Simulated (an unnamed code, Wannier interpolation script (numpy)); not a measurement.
# CaPd: Hall response at cheaper and tighter settings

Cheaper and tighter settings are run for CaPd. Which results move, and what do they cost?

Main program and level: unnamed code; PBEsol, plane waves, spinors with spin–orbit coupling; Wannier interpolation.

### Step 1. Starting point

It takes space group Pm-3m (No. 221, cubic). Conventional cell: a = 3.506 Å, b = 3.506 Å, c = 3.506 Å, α = 90.00°, β = 90.00°, γ = 90.00°. Nearest to Ca lie 8 Pd at 3.04 Å. Pd has 8 Ca at 3.04 Å nearest. Farther neighbours are not listed.

The cell is taken from the Materials Project. The cell comes from a database of computed structures and need not be a phase that has been made.

### Step 2. Self-consistent run, the unnamed code

Without spin–orbit coupling the spin Hall conductivity of a non-magnetic crystal vanishes, so the run uses two-component states. It also sets the energy scale for the windows of the Wannier step. A path through the zone is solved too, as a test for the model.

File input.yaml:

```yaml
crystal:
  lattice:
    - [3.50568548, 0.0, 0.0]
    - [0.0, 3.50568548, 0.0]
    - [0.0, 0.0, 3.50568548]
  atoms:
    - { symbol: Ca, position: [0.0, 0.0, 0.0] }
    - { symbol: Pd, position: [0.5, 0.5, 0.5] }
kpoints:
  mp_grid: { grid: [5, 5, 5] }
  band_path:
    path:
      - [0.0, 0.0, 0.0]
      - [0.0, 0.5, 0.0]
      - [0.5, 0.5, 0.0]
      - [0.0, 0.0, 0.0]
      - [0.5, 0.5, 0.5]
      - [0.0, 0.5, 0.0]
    npoints: 15
scf:
  occupations: { method: fermi_dirac, width: 0.05 }
  n_extra_bands: 26
  max_iter: 120
hamiltonian:
  xc: pbesol
magnetization:
  noncollinear: true
  spin_orbit: true
output:
  write_bands: true
  eigenvalues: true
checkpoint:
  write: ck
```

Launch:

```
> dft run input.yaml --threads 2 --pin off --max-ram 5120MiB --backend cpu --events-out ev --progress --plain --runs-dir out
```

Numbers of over 12 decimals in the logs are rounded to 6 here.

Output:

```text
scf.n_extra_bands = 26 over 28 filled bands (N_el = 28.0): the run solves 54 bands
Engine: dft, aarch64-unknown-linux-gnu
Pseudopotentials: kind: paw_fr
Pseudopotential: Ca, paw_fr, valence charge 10, recommended cutoff 420 eV (normal), Ca.paw#standard-fr
Pseudopotential: Pd, paw_fr, valence charge 18, recommended cutoff 420 eV (normal), Pd.paw#standard-fr
Functional definition: PBEsol
[...]
k-point 0: bands = [... 24 lower, 9.5189, 9.5189, 9.7727, 9.7727, 14.6436, 14.6436, 14.6436, 14.6436, ... 22 higher]
  k-point 1: bands = [... 24 lower, 9.5091, 9.5091, 9.7480, 9.7480, 14.2492, 14.2492, 14.4026, 14.4026, ... 22 higher]
  k-point 2: bands = [... 24 lower, 9.4926, 9.4926, 9.7805, 9.7805, 12.0749, 12.0749, 13.9829, 13.9829, ... 22 higher]
  k-point 9: bands = [... 24 lower, 9.8989, 9.8989, 11.2694, 11.2694, 12.5581, 12.5581, 12.6815, 12.6815, ... 22 higher]
[key lines of the parts left out:]
SCF converged after 8 iterations
Magnetization: |M| = 0.0000 μB,  M = (+0.0000, +0.0000, +0.0000) μB
Free energy (F): -8703.749924 eV
Fermi energy:    11.678990 eV
```

Wall time 10 s (2 threads of Arm Neoverse V2, shared host); peak memory 0.44 GiB.

Numbers from this step:

```
Fermi energy : 11.68 eV
```

The run, held to time reversal, converged; its Fermi energy lies at 11.68 eV on this program's zero.

### Step 3. Overlaps and projections

Hall sums need up to millions of k-points, far too many to solve directly. Wannier functions carry the Hamiltonian from a coarse mesh to any point. States in the frozen window are kept exactly on the mesh, and the wide outer window gives the s and p orbitals states to project on.

Trial orbitals: Ca 4s, Ca 4p, Ca 3d, Pd 5s, Pd 5p and Pd 4d (36 spinor functions). The windows are counted from the Fermi energy of the run before: outer to 32.1 eV above it, frozen to 2.0 eV.

input.yaml, the sections that differ from step 2:

```yaml
kpoints:
  mp_grid: { grid: [5, 5, 5] }
checkpoint:
  read: ck
output:
  wannier:
    kmesh: [3, 3, 3]
    projections:
      - { species: Ca, l: s, shell: 4 }
      - { species: Ca, l: p, shell: 4 }
      - { species: Ca, l: d, shell: 3 }
      - { species: Pd, l: s, shell: 5 }
      - { species: Pd, l: p, shell: 5 }
      - { species: Pd, l: d, shell: 4 }
    seedname: w
    disentanglement: { window: [6.23, 43.81], frozen_window: [6.23, 13.68] }
# crystal, scf, hamiltonian, magnetization: as in step 2
```

Output:

```text
Ca: the file doesn't list 3d, so it is added from the neutral free atom; the dataset's partial waves leave at most 8.5e-3 of an orbital's norm unspanned inside its sphere
Ca: the file doesn't list 4p, so it is added from the neutral free atom; the dataset's partial waves leave at most 1.1e-3 of an orbital's norm unspanned inside its sphere
[...]
k-point 0: bands = [... 24 lower, 9.5189, 9.5189, 9.7727, 9.7727, 14.6436, 14.6436, 14.6436, 14.6436, ... 22 higher]
  k-point 1: bands = [... 24 lower, 9.5091, 9.5091, 9.7480, 9.7480, 14.2492, 14.2492, 14.4027, 14.4027, ... 22 higher]
  k-point 2: bands = [... 24 lower, 9.4926, 9.4926, 9.7806, 9.7806, 12.0750, 12.0750, 13.9830, 13.9830, ... 22 higher]
  k-point 9: bands = [... 24 lower, 9.8990, 9.8990, 11.2694, 11.2694, 12.5581, 12.5581, 12.6815, 12.6815, ... 22 higher]
[key lines of the parts left out:]
SCF converged after 3 iterations
Magnetization: |M| = 0.0000 μB,  M = (+0.0000, +0.0000, +0.0000) μB
Free energy (F): -8703.749924 eV
Fermi energy:    11.679009 eV
```

Wall time 6 s (2 threads); peak memory 0.39 GiB; 11 s of CPU time.

The run warns that some states missed the solver's threshold; the test on the path below shows whether that reached the model.

The run wrote the overlaps, projections and energies for the next step.

### Step 4. Sums over the zone

Now the model is summed over the zone. Several meshes show the convergence; the finer ones use the symmetry of the state to skip equivalent points.

A script picks the subspace from the projections, lowers the spread by a short descent, and takes spin and orbital operators from the orthonormalised projections. Pairs of states closer than 0.02 eV are damped in the spin and orbital sums (the key broadening serves the optics alone). Meshes are rounded to multiples of the Wannier mesh, and the results are averaged over the point group, which imposes its zeros and equalities. The tops of the windows are set anew from the energies on the Wannier mesh. The key l_leaves_out drops the listed p shells from the orbital operator. 

File berry.in:

```
seed = w
model = projections
fermi_energy = 11.67899
temperature = 100
threads = 2
electrons = 12
meshes = 21 21 21  48 48 48  72 72 72
reduce_mesh = true
outer_window = 6.23 42.77
frozen_window = 6.23 13.68
subspace_iterations = 15
spread_steps = 150
start = atomic
l_leaves_out = 2 5  # p shells of the metals
broadening = 0.1
bands_file = bands.tsv
path = 0 0 0  0 0.5 0  0.5 0.5 0  0 0 0  0.5 0.5 0.5  0 0.5 0
check_window = 1.5
```

Launch:

```
> python berry.py berry.in
```

Output:

```text
Wannier interpolation of Berry-phase quantities

 bands 82, functions 36, k-points 27 (3 3 3), neighbours 6
 states in the outer window: 58 to 64; frozen: 12 to 16
 subspace: Omega_I = 32.4885 A^2 after 15 iterations; least singular value of the projections 4.15e-02; spread descent 35 steps; share on the trial orbitals 0.9853
 total spread 51.4594 A^2
   n      centre (A)                     spread (A^2)
   1    0.0000    0.0003    0.0000     2.0105
   2    0.0001   -0.0003    0.0000     2.0105
   3    0.0000    0.0000    0.0001     2.4480
   4    0.0000    0.0000    0.0000     2.4480
   5    0.0000    0.0000    0.0000     2.4474
   6   -0.0001    0.0000    0.0000     2.4474
[...]
sums are averaged over 96 operations of the point group (48 with time reversal)
 Fermi level of the model for 12 electrons at 100 K: 11.1581 eV (-521 meV from the typed one)

 bands on the path within 1.5 eV of the Fermi level: miss against the run's own, r.m.s. 333.8 meV, largest 1180 meV (624 levels)
 model ready after 6 s

 anomalous Hall conductivity at the Fermi level (S/cm)
   mesh            T = 0: yz          zx          xy    |  T: yz          zx          xy       seconds   points summed
   21   21   21          0.0         0.0         0.0  |         0.0         0.0         0.0      11.7      9261
   48   48   48          0.0         0.0         0.0  |         0.0         0.0         0.0       5.6      4455
   72   72   72          0.0         0.0         0.0  |         0.0         0.0         0.0      15.1     12285
 mesh 21 21 21: spin Hall z:xy x:yz y:zx     749.9     749.9     749.9; orbital    -179.7    -179.7    -179.7; Nernst   0.000   0.000   0.000
 mesh 48 48 48: spin Hall z:xy x:yz y:zx     952.7     952.7     952.7; orbital    -404.5    -404.5    -404.5; Nernst   0.000   0.000   0.000
 mesh 72 72 72: spin Hall z:xy x:yz y:zx     782.6     782.6     782.6; orbital    -198.8    -198.8    -198.8; Nernst   0.000   0.000   0.000
 largest part removed by the averaging on the shifted mesh 21 21 21 (noise of model and mesh): ahc 0, shc 357, ohc 1154

 at the Fermi level, T = 100 K: states below 11.997, density of states 1.197 /eV a cell
[...]
plasma energies xx yy zz (eV):    3.904    3.904    3.904
[...]
spin Hall conductivity ((hbar/e) S/cm); rows current, columns field
   x         0.0        0.0        0.0
             0.0        0.0      782.6
             0.0     -782.6        0.0
   y         0.0        0.0     -782.6
             0.0        0.0        0.0
           782.6        0.0        0.0
   z         0.0      782.6        0.0
          -782.6        0.0        0.0
             0.0        0.0        0.0
 orbital (atom-centred) Hall conductivity ((hbar/e) S/cm); rows current, columns field
   x         0.0        0.0        0.0
             0.0        0.0     -198.8
             0.0      198.8        0.0
   y         0.0        0.0      198.8
             0.0        0.0        0.0
          -198.8        0.0        0.0
   z         0.0     -198.8        0.0
           198.8        0.0        0.0
             0.0        0.0        0.0
[...]
done after 38 s
```

Elapsed: 38 s, on 2 threads; peak memory 0.23 GiB.

The model misses the run's bands near the Fermi energy by more than 50 meV r.m.s. or 400 meV, so its sums are not taken as properties.

Numbers from this step:

```
least singular value of the projections            : 0.04154
miss along the path near the Fermi energy, r.m.s.  : 0.3338 eV
miss along the path near the Fermi energy, largest : 1.180 eV
```

### Step 5. Self-consistent run, the unnamed code

The chain is run anew with the self-consistent mesh, the Wannier mesh and the top of the frozen window raised together, so their effects aren't told apart.

input.yaml, the sections that differ from step 3:

```yaml
kpoints:
  mp_grid: { grid: [6, 6, 6] }
  band_path:
    path:
      - [0.0, 0.0, 0.0]
      - [0.0, 0.5, 0.0]
      - [0.5, 0.5, 0.0]
      - [0.0, 0.0, 0.0]
      - [0.5, 0.5, 0.5]
      - [0.0, 0.5, 0.0]
    npoints: 15
output:
  write_bands: true
  eigenvalues: true
checkpoint:
  write: ck
# crystal, scf, hamiltonian, magnetization: as in step 3
```

Launch:

```
> dft run input.yaml --threads 2 --pin off --max-ram 5120MiB --backend cpu --events-out ev --progress --plain --runs-dir out
```

Output:

```text
[...]
Crystal: 2 atoms, lattice volume = 43.084 Å³
Basis set: ecut = 420 eV, 847 PW (Γ)
Bands: 54, of which v1, the nominal top of the filled ones, is band 28 counted from 1 (27 counted from 0)
Symmetry: 48 space group operations + 48 with time reversal
[...]
k-points: 20 of 216
Projection manifold: j_resolved (fully-relativistic pseudo-atomic orbitals)
[...]
k-point 0: bands = [... 24 lower, 9.5875, 9.5875, 9.8411, 9.8411, 14.6424, 14.6424, 14.6424, 14.6424, ... 22 higher]
  k-point 1: bands = [... 24 lower, 9.5838, 9.5838, 9.8194, 9.8194, 14.4272, 14.4272, 14.4655, 14.4655, ... 22 higher]
  k-point 2: bands = [... 24 lower, 9.5283, 9.5283, 9.8355, 9.8355, 12.9351, 12.9351, 14.0895, 14.0895, ... 22 higher]
  k-point 19: bands = [... 24 lower, 10.2858, 10.2858, 11.9296, 11.9296, 12.1348, 12.1348, 12.1348, 12.1348, ... 22 higher]
[key lines of the parts left out:]
SCF converged after 12 iterations
Magnetization: |M| = 0.0000 μB,  M = (+0.0000, +0.0000, +0.0000) μB
Free energy (F): -8703.630602 eV
Fermi energy:    11.427751 eV
```

The job ended after 12 s (2 threads; peak memory 0.44 GiB).

Numbers from this step:

| Property | Result |
| --- | --- |
| Fermi energy | 11.43 eV |

The run, held to time reversal, converged; its Fermi energy lies at 11.43 eV on this program's zero.

Against the run before, the free energy moves by 60 meV an atom.

### Step 6. Wannier functions

The Wannier step is made anew for this run.

Trial orbitals: Ca 4s, Ca 4p, Ca 3d, Pd 5s, Pd 5p and Pd 4d (36 spinor functions). The windows are counted from the Fermi energy of the run before: outer to 32.1 eV above it, frozen to 3.0 eV.

input.yaml, the sections that differ from step 5:

```yaml
kpoints:
  mp_grid: { grid: [6, 6, 6] }
checkpoint:
  read: ck
output:
  wannier:
    kmesh: [4, 4, 4]
    projections:
      - { species: Ca, l: s, shell: 4 }
      - { species: Ca, l: p, shell: 4 }
      - { species: Ca, l: d, shell: 3 }
      - { species: Pd, l: s, shell: 5 }
      - { species: Pd, l: p, shell: 5 }
      - { species: Pd, l: d, shell: 4 }
    seedname: w
    disentanglement: { window: [6.23, 43.56], frozen_window: [6.23, 14.43] }
# crystal, scf, hamiltonian, magnetization: as in step 5
```

Output:

```text
[...]
Crystal: 2 atoms, lattice volume = 43.084 Å³
Basis set: ecut = 420 eV, 847 PW (Γ)
Bands: 54, of which v1, the nominal top of the filled ones, is band 28 counted from 1 (27 counted from 0)
Symmetry: 48 space group operations + 48 with time reversal
[...]
k-points: 20 of 216
Projection manifold: j_resolved (fully-relativistic pseudo-atomic orbitals)
[...]
k-point 0: bands = [... 24 lower, 9.5875, 9.5875, 9.8411, 9.8411, 14.6423, 14.6423, 14.6423, 14.6423, ... 22 higher]
  k-point 1: bands = [... 24 lower, 9.5838, 9.5838, 9.8193, 9.8193, 14.4272, 14.4272, 14.4654, 14.4654, ... 22 higher]
  k-point 2: bands = [... 24 lower, 9.5283, 9.5283, 9.8355, 9.8355, 12.9351, 12.9351, 14.0895, 14.0895, ... 22 higher]
  k-point 19: bands = [... 24 lower, 10.2858, 10.2858, 11.9296, 11.9296, 12.1348, 12.1348, 12.1348, 12.1348, ... 22 higher]
[key lines of the parts left out:]
SCF converged after 3 iterations
Magnetization: |M| = 0.0000 μB,  M = (+0.0000, +0.0000, +0.0000) μB
Free energy (F): -8703.630602 eV
Fermi energy:    11.427739 eV
```

Run time: 11 s. Hardware: 2 threads; peak memory 0.5 GiB.

The run warns that some states missed the solver's threshold; the test on the path below shows whether that reached the model.

The run wrote the overlaps, projections and energies for the next step.

### Step 7. Sums over the zone

The script again builds its own model from the overlaps and sums it.

File berry.in:

```
seed = w
model = projections
fermi_energy = 11.42775
temperature = 100
threads = 2
electrons = 12
meshes = 20 20 20  40 40 40  60 60 60
reduce_mesh = true
outer_window = 6.23 43.54
frozen_window = 6.23 14.43
subspace_iterations = 15
spread_steps = 150
start = atomic
l_leaves_out = 2 5  # p shells of the metals
broadening = 0.1
bands_file = bands.tsv
path = 0 0 0  0 0.5 0  0.5 0.5 0  0 0 0  0.5 0.5 0.5  0 0.5 0
check_window = 1.5
```

Launch:

```
> python berry.py berry.in
```

Output:

```text
Wannier interpolation of Berry-phase quantities

 bands 84, functions 36, k-points 64 (4 4 4), neighbours 6
 states in the outer window: 60 to 66; frozen: 12 to 16
 subspace: Omega_I = 33.7964 A^2 after 15 iterations; least singular value of the projections 2.49e-02; spread descent 41 steps; share on the trial orbitals 0.9834
 total spread 54.6953 A^2
   n      centre (A)                     spread (A^2)
   1    0.0000    0.0000    0.0000     1.9770
   2    0.0000    0.0000    0.0000     1.9770
   3    0.0000    0.0000    0.0000     2.5905
   4    0.0000    0.0000    0.0000     2.5905
   5    0.0000    0.0000    0.0000     2.5908
   6    0.0000    0.0000    0.0000     2.5908
[...]
sums are averaged over 96 operations of the point group (48 with time reversal)
 Fermi level of the model for 12 electrons at 100 K: 11.6079 eV (+180 meV from the typed one)

 bands on the path within 1.5 eV of the Fermi level: miss against the run's own, r.m.s. 29.1 meV, largest 136 meV (418 levels)
 model ready after 8 s

 anomalous Hall conductivity at the Fermi level (S/cm)
   mesh            T = 0: yz          zx          xy    |  T: yz          zx          xy       seconds   points summed
   20   20   20          0.0         0.0         0.0  |         0.0         0.0         0.0       9.5      8000
   40   40   40          0.0         0.0         0.0  |         0.0         0.0         0.0       4.4      3584
   60   60   60          0.0         0.0         0.0  |         0.0         0.0         0.0       9.3      7680
 mesh 20 20 20: spin Hall z:xy x:yz y:zx     146.2     146.2     146.2; orbital    -147.3    -147.3    -147.3; Nernst   0.000   0.000   0.000
 mesh 40 40 40: spin Hall z:xy x:yz y:zx     143.4     143.4     143.4; orbital    -116.2    -116.2    -116.2; Nernst   0.000   0.000   0.000
 mesh 60 60 60: spin Hall z:xy x:yz y:zx     141.7     141.7     141.7; orbital    -113.7    -113.7    -113.7; Nernst   0.000   0.000   0.000
 largest part removed by the averaging on the shifted mesh 20 20 20 (noise of model and mesh): ahc 0, shc 9, ohc 57

 at the Fermi level, T = 100 K: states below 12.002, density of states 0.982 /eV a cell
[...]
plasma energies xx yy zz (eV):    5.476    5.476    5.476
[...]
spin Hall conductivity ((hbar/e) S/cm); rows current, columns field
   x         0.0        0.0        0.0
             0.0        0.0      141.7
             0.0     -141.7        0.0
   y         0.0        0.0     -141.7
             0.0        0.0        0.0
           141.7        0.0        0.0
   z         0.0      141.7        0.0
          -141.7        0.0        0.0
             0.0        0.0        0.0
 orbital (atom-centred) Hall conductivity ((hbar/e) S/cm); rows current, columns field
   x         0.0        0.0        0.0
             0.0        0.0     -113.7
             0.0      113.7        0.0
   y         0.0        0.0      113.7
             0.0        0.0        0.0
          -113.7        0.0        0.0
   z         0.0     -113.7        0.0
           113.7        0.0        0.0
             0.0        0.0        0.0
[...]
done after 31 s
```

Run time: 31 s. Hardware: 2 threads; peak memory 0.34 GiB; 56 s of CPU time.

Counting electrons on the dense mesh moves the Fermi energy by +180 meV from the typed one; the mesh and smearing of the self-consistent run and the miss of the model all enter. All sums of the script use the moved value.

The model follows the run's bands within 1.5 eV of the Fermi energy to 29 meV r.m.s. and 136 meV at worst, inside the 50 and 400 meV that were set as limits.

On the meshes from coarse to fine the spin Hall component z:xy at 100 K reads 146, 143 and 142 (hbar/e) S/cm. The last step changes it by about 1 %, so at the Fermi energy the sum has settled for this model.

### Step 8. Self-consistent run, the unnamed code

The chain is run anew with the self-consistent mesh, the Wannier mesh and the top of the frozen window raised together, so their effects aren't told apart.

input.yaml, the sections that differ from step 6:

```yaml
kpoints:
  mp_grid: { grid: [8, 8, 8] }
  band_path:
    path:
      - [0.0, 0.0, 0.0]
      - [0.0, 0.5, 0.0]
      - [0.5, 0.5, 0.0]
      - [0.0, 0.0, 0.0]
      - [0.5, 0.5, 0.5]
      - [0.0, 0.5, 0.0]
    npoints: 15
output:
  write_bands: true
  eigenvalues: true
checkpoint:
  write: ck
# crystal, scf, hamiltonian, magnetization: as in step 6
```

Launch:

```
> dft run input.yaml --threads 2 --pin off --max-ram 5120MiB --backend cpu --events-out ev --progress --plain --runs-dir out
```

Output:

```text
[...]
Crystal: 2 atoms, lattice volume = 43.084 Å³
Basis set: ecut = 420 eV, 847 PW (Γ)
Bands: 54, of which v1, the nominal top of the filled ones, is band 28 counted from 1 (27 counted from 0)
Symmetry: 48 space group operations + 48 with time reversal
[...]
k-points: 35 of 512
Projection manifold: j_resolved (fully-relativistic pseudo-atomic orbitals)
[...]
k-point 0: bands = [... 24 lower, 9.5849, 9.5849, 9.8385, 9.8385, 14.6424, 14.6424, 14.6424, 14.6424, ... 22 higher]
  k-point 1: bands = [... 24 lower, 9.5849, 9.5849, 9.8231, 9.8231, 14.5397, 14.5397, 14.5529, 14.5529, ... 22 higher]
  k-point 2: bands = [... 24 lower, 9.5598, 9.5598, 9.8164, 9.8164, 13.8670, 13.8670, 14.2819, 14.2819, ... 22 higher]
  k-point 34: bands = [... 24 lower, 10.2833, 10.2833, 11.9298, 11.9298, 12.1351, 12.1351, 12.1351, 12.1351, ... 22 higher]
[key lines of the parts left out:]
SCF converged after 11 iterations
Magnetization: |M| = 0.0000 μB,  M = (+0.0000, +0.0000, +0.0000) μB
Free energy (F): -8703.647396 eV
Fermi energy:    11.516041 eV
```

The job ended after 14 s (2 threads; peak memory 0.45 GiB).

This step gave:

```
Fermi energy : 11.52 eV
```

The run, held to time reversal, converged; its Fermi energy lies at 11.52 eV on this program's zero.

Against the run before, the free energy moves by -8.4 meV an atom.

(Part 1 of 2 ends here.)

[Logs and program files are shortened in this print: banners, set-up blocks, solver, clock and traceback lines can be left out without a mark of their own.]

[Logs are printed without paths, hosts, clocks, repeated set-up lines and the standing remarks that a program may print on its own settings, such as how far it seeks lower states.]

[Hosts, paths, dates, database ids (printed as entryN), source tags and the programs' standing remarks are cut or masked in the printed files.]

[Where a cell is said to come from a database of computed structures, the database is the Materials Project.]

[Lattice constants of own cells that a recipe calls measured were typed without a cited source.]
